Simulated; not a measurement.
# Bands by layer and vacuum level of bilayer AlCl3, part 3 of 4

Wanted: the bands by layer, the work function or ionisation potential, and valence spectra of bilayer AlCl3.

DFT, PBEsol, plane-wave PAW, default files, scalar-relativistic.

So far, gap on the k-mesh (eV): step 2 (relaxation) 5.53.

### Step 3. Layer-resolved bands, DOS and potential (continued)

Maxima picked by a test of local sharpness, so broad peaks and shoulders can be missing; peaks within 0.45 eV of a curve's cut are left out. Valence peaks, by row:

```
photon energy (eV)  binding energy (eV)  height (% of the maximum within 13 eV)  main shell  its share (%)
              21.2                5.213                                   15.72       Cl 3p          97.97
              21.2                4.413                                   21.56       Cl 3p          98.82
              21.2                3.063                                   43.65       Cl 3p          99.87
              21.2                1.013                                     100       Cl 3p          99.98
               100                13.31                                   82.78       Cl 3s          97.49
               100                5.163                                   18.18       Cl 3p          82.83
               100                4.413                                   25.57       Cl 3p          81.43
               100                3.063                                   45.89       Cl 3p          93.77
               100                1.013                                     100       Cl 3p          99.38
               150                13.31                                   77.33       Cl 3s          97.66
               150                5.163                                   18.08       Cl 3p          83.71
               150                4.413                                   25.39       Cl 3p          82.48
               150                3.063                                   45.71       Cl 3p          94.38
               150                1.013                                     100       Cl 3p          99.43
              1487                13.31                                   169.2       Cl 3s          99.52
              1487                5.163                                   14.43       Cl 3p          54.48
              1487                4.463                                    20.6       Cl 3p          52.35
              1487                3.113                                   26.13       Cl 3p          84.61
              1487               0.9629                                   51.63       Cl 3p          97.98
              8048                13.31                                   169.4       Cl 3s          99.86
              8048                5.163                                   6.965       Cl 3s          42.93
              8048                4.463                                   10.77       Cl 3s          63.64
              8048                1.013                                    8.43       Cl 3p          88.04
```

From the valence-band maximum. The planar mean, electrostatic potential by z:

```
z (Å)  planar mean, electrostatic potential (eV)
  0.0                                       7.74
  0.5                                       7.74
  1.0                                       7.74
  1.5                                       7.74
  2.0                                       7.74
  2.5                                       7.74
  3.0                                       7.74
  3.5                                       7.74
  4.0                                       7.74
  4.5                                       7.74
  5.0                                       7.74
  5.5                                       7.70
  6.0                                       7.52
  6.5                                       6.42
  7.0                                      0.744
  7.5                                      -5.10
  8.0                                      -3.30
  8.5                                     0.0449
  9.0                                      0.394
  9.5                                      -1.28
 10.0                                      -5.04
 10.5                                      -2.99
 11.0                                       4.60
 11.5                                       7.10
 12.0                                       7.07
 12.5                                       4.34
 13.0                                      -3.22
 13.5                                      -4.99
 14.0                                      -1.15
 14.5                                      0.410
 15.0                                    -0.0199
 15.5                                      -3.45
 16.0                                      -5.05
 16.5                                       1.06
 17.0                                       6.52
 17.5                                       7.53
 18.0                                       7.70
 18.5                                       7.74
 19.0                                       7.74
 19.5                                       7.74
 20.0                                       7.74
 20.5                                       7.74
 21.0                                       7.74
 21.5                                       7.74
 22.0                                       7.74
 22.5                                       7.74
 23.0                                       7.74
```

Shapes are the site's partial DOS without matrix elements, which overweights lines from ligand s bands. Intensity against emission energy less the core level's binding energy, zero at the valence-band maximum; read off at these points; 7 of 10 lines; values in % of the unpolarised maximum:

```
emission energy less the core level's binding energy (eV)  Cl K-beta  Cl K-beta, E along x  Cl K-beta, E along y  Cl K-beta, E along z  Cl L2,3  Al K-beta  Al K-beta, E along x
                                                   -16.50      0.188                 0.184                 0.184                 0.197    0.193       1.17                  1.26
                                                   -16.00      0.214                 0.207                 0.207                 0.229    0.300       1.76                  1.94
                                                   -15.50      0.263                 0.247                 0.247                 0.295    0.565       3.06                  3.50
                                                   -15.00      0.413                 0.361                 0.361                 0.515     3.84       7.72                  9.59
                                                   -14.50      0.703                 0.610                 0.609                 0.891     23.8       24.7                  32.4
                                                   -14.00      0.738                 0.670                 0.671                 0.874     28.7       53.3                  61.8
                                                   -13.50      0.668                 0.596                 0.595                 0.814     93.3       98.4                  88.9
                                                   -13.00      0.486                 0.442                 0.442                 0.573     65.0       37.2                  30.7
                                                   -12.50      0.395                 0.381                 0.381                 0.423     2.68       8.73                  7.75
                                                   -12.00      0.397                 0.392                 0.392                 0.406    0.807       3.71                  3.40
                                                   -11.50      0.426                 0.425                 0.425                 0.429    0.414       2.14                  2.00
                                                   -11.00      0.470                 0.471                 0.471                 0.468    0.255       1.45                  1.38
                                                   -10.50      0.528                 0.531                 0.531                 0.522    0.175       1.09                  1.05
                                                   -10.00      0.600                 0.606                 0.606                 0.589    0.128      0.893                 0.860
                                                    -9.50      0.692                 0.701                 0.701                 0.675   0.0983      0.782                 0.756
                                                    -9.00      0.811                 0.824                 0.824                 0.784   0.0788      0.730                 0.707
                                                    -8.50      0.967                 0.988                 0.988                 0.926   0.0654      0.723                 0.700
                                                    -8.00       1.18                  1.22                  1.22                  1.12   0.0563      0.758                 0.732
                                                    -7.50       1.50                  1.55                  1.55                  1.38   0.0507      0.841                 0.810
                                                    -7.00       1.99                  2.10                  2.10                  1.78   0.0486      0.992                 0.949
                                                    -6.50       2.93                  3.17                  3.18                  2.43   0.0521       1.25                  1.19
                                                    -6.00       5.36                  6.17                  6.18                  3.72   0.0761       1.72                  1.61
                                                    -5.50       12.7                  15.4                  15.4                  7.21    0.671       2.74                  2.54
                                                    -5.00       18.2                  19.8                  19.8                  14.9     1.55       4.92                  4.31
                                                    -4.50       24.5                  22.1                  22.1                  29.3     4.16       12.9                  10.4
                                                    -4.00       33.5                  34.8                  34.8                  31.0     1.66       54.6                  41.3
                                                    -3.50       44.1                  45.1                  45.1                  42.1     2.10       74.3                  75.2
                                                    -3.00       47.8                  46.5                  46.4                  50.5     1.83       61.7                  72.9
                                                    -2.50       45.7                  47.1                  47.1                  43.0    0.868       40.7                  42.8
                                                    -2.00       56.3                  59.4                  59.3                  50.1    0.711       30.8                  32.3
                                                    -1.50       80.8                  76.7                  76.8                  88.9    0.521       17.7                  18.3
                                                    -1.00       99.6                  88.7                  88.9                   121    0.471       10.6                  10.8
                                                    -0.94      100.0                  89.5                  89.7                   121    0.464       10.2                  10.3
                                                    -0.64       96.1                  91.4                  91.5                   106    0.381       9.05                  9.26
                                                    -0.50       92.2                  89.9                  90.0                  96.8    0.355       8.43                  8.66
                                                     0.00       54.0                  55.9                  55.9                  50.3    0.115       4.30                  4.38
                                                     0.50       18.2                  18.6                  18.6                  17.4   0.0202       1.65                  1.68
                                                     1.00       8.39                  8.40                  8.41                  8.35   0.0144       1.01                  1.03
```

Shapes are the site's partial DOS without matrix elements, which overweights lines from ligand s bands. Emission peaks, by row:

```
                line  energy (eV)  height (%)
           Cl K-beta       -3.063       47.86
           Cl K-beta      -0.9129         100
Cl K-beta, E along x       -5.113       20.07
Cl K-beta, E along x      -0.6629       91.45
Cl K-beta, E along y       -5.113        20.1
Cl K-beta, E along y      -0.6629       91.62
Cl K-beta, E along z       -4.313       30.95
Cl K-beta, E along z       -3.063       50.75
Cl K-beta, E along z       -1.013       121.6
             Cl L2,3       -14.41       25.16
             Cl L2,3       -13.26         100
           Al K-beta       -13.51         100
           Al K-beta       -3.663       76.29
Al K-beta, E along x       -13.56       92.23
Al K-beta, E along x       -3.213        78.6
Al K-beta, E along y       -13.56       92.06
Al K-beta, E along y       -3.213       78.72
Al K-beta, E along z       -13.46       120.1
Al K-beta, E along z       -3.813          99
             Al L2,3       -14.51       57.92
             Al L2,3       -5.213         100
             Al L2,3       -4.463       85.18
```

The broadened DOS, unweighted empty DOS by E, zero at the valence-band maximum; read off at these points:

| E (eV) | broadened DOS, unweighted empty DOS (states/eV/cell) |
| --- | --- |
| -0.94 | 0 |
| -0.64 | 0 |
| -0.34 | 0 |
| -0.04 | 0 |
| 0.26 | 0 |
| 0.56 | 0 |
| 0.86 | 0 |
| 1.16 | 0 |
| 1.56 | 0 |
| 1.86 | 0 |
| 2.16 | 0 |
| 2.46 | 0 |
| 2.76 | 0 |
| 3.06 | 0 |
| 3.36 | 0 |
| 3.66 | 0 |
| 3.96 | 0 |
| 4.26 | 1.9e-5 |
| 4.56 | 0.00390 |
| 4.86 | 0.182 |
| 5.16 | 2.10 |
| 5.46 | 6.76 |
| 5.76 | 8.41 |
| 5.86 | 8.08 |
| 6.16 | 5.27 |
| 6.46 | 1.34 |
| 6.76 | 0.223 |
| 7.06 | 1.65 |
| 7.36 | 7.24 |
| 7.66 | 12.8 |
| 7.96 | 15.8 |

The spectra weight each projected shell by its atomic cross section (Dirac–Hartree–Slater) and angular factor, for linear light with the analyser at 0° from the polarisation. Broadening, on top of any smearing of the DOS itself: a Gaussian of 0.35 eV and a Lorentzian of 0.2 eV plus 0 times the binding energy (full widths), Fermi edge at 300 K. Each atom is damped by exp[−depth/(λ cos θ)], θ = 75° from the normal, λ from the universal curve. Curves are cut 10 eV under the photon energy, above any shell that the free atom's threshold puts out of reach, or at the lower edge of the window: 11.2 eV at 21.2 eV, 16.7 eV at 100 eV, 16.7 eV at 150 eV, 16.7 eV at 1486.7 eV and 16.7 eV at 8047.8 eV. Dipole terms alone, which is rough above 3 keV; no background, satellites or final-state effects.

How the area divides among the shells (%):

```
shell  21.2 eV  100 eV  150 eV  1486.7 eV  8047.8 eV
Cl 3s      0.0    26.6    25.3       58.9       89.0
Cl 3p     99.8    71.3    72.7       38.7        8.5
Al 3s      0.2     0.9     0.9        2.1        2.4
```

Cross sections used, in Mb an electron:

```
shell  21.2 eV  100 eV  150 eV  1486.7 eV  8047.8 eV
Cl 3s        -    0.13   0.079     0.0012     2.0e-5
Cl 3p      2.7    0.15   0.088     3.8e-4     1.4e-6
Al 3s     0.15   0.053   0.028     3.5e-4     4.3e-6
```

Regions along c: top from 13.9 to 19.9 Å, middle from 9.8 to 13.7 Å.

The largest force component on a free atom is 0.043 eV/Å, a little over the usual target of 0.03 eV/Å.

Measured cost of this study's runs, whether or not they are used above (AlCl3, 16 atoms, cutoff 420 eV), all on 4 threads of Intel Xeon 6975P-C (Granite Rapids), shared host:

| run | level | k-mesh | wall time |
| --- | --- | --- | --- |
| cell relaxation | PBEsol+D3(BJ) | 3×3×1 | 13 s |
| SCF, states at listed k-points, fields at the nuclei and DOS | PBEsol | 6×6×1 | 29 s |
| SCF | PBEsol | 6×6×1 | 9.9 s |
| SCF and states at listed k-points | PBEsol | 6×6×1 | 1.9 min |

(Continued in part 4 of 4.)

[Logs are printed without paths, hosts, clocks, repeated set-up lines and the standing remarks that a program may print on its own settings, such as how far it seeks lower states.]

[Hosts, paths, dates, database ids (printed as entryN), source tags and the programs' standing remarks are cut or masked in the printed files.]

[Maps of the electrostatic potential energy from the program leave out the sawtooth potential of an applied field or a dipole correction, so their vacuum need not be flat; work functions include it.]
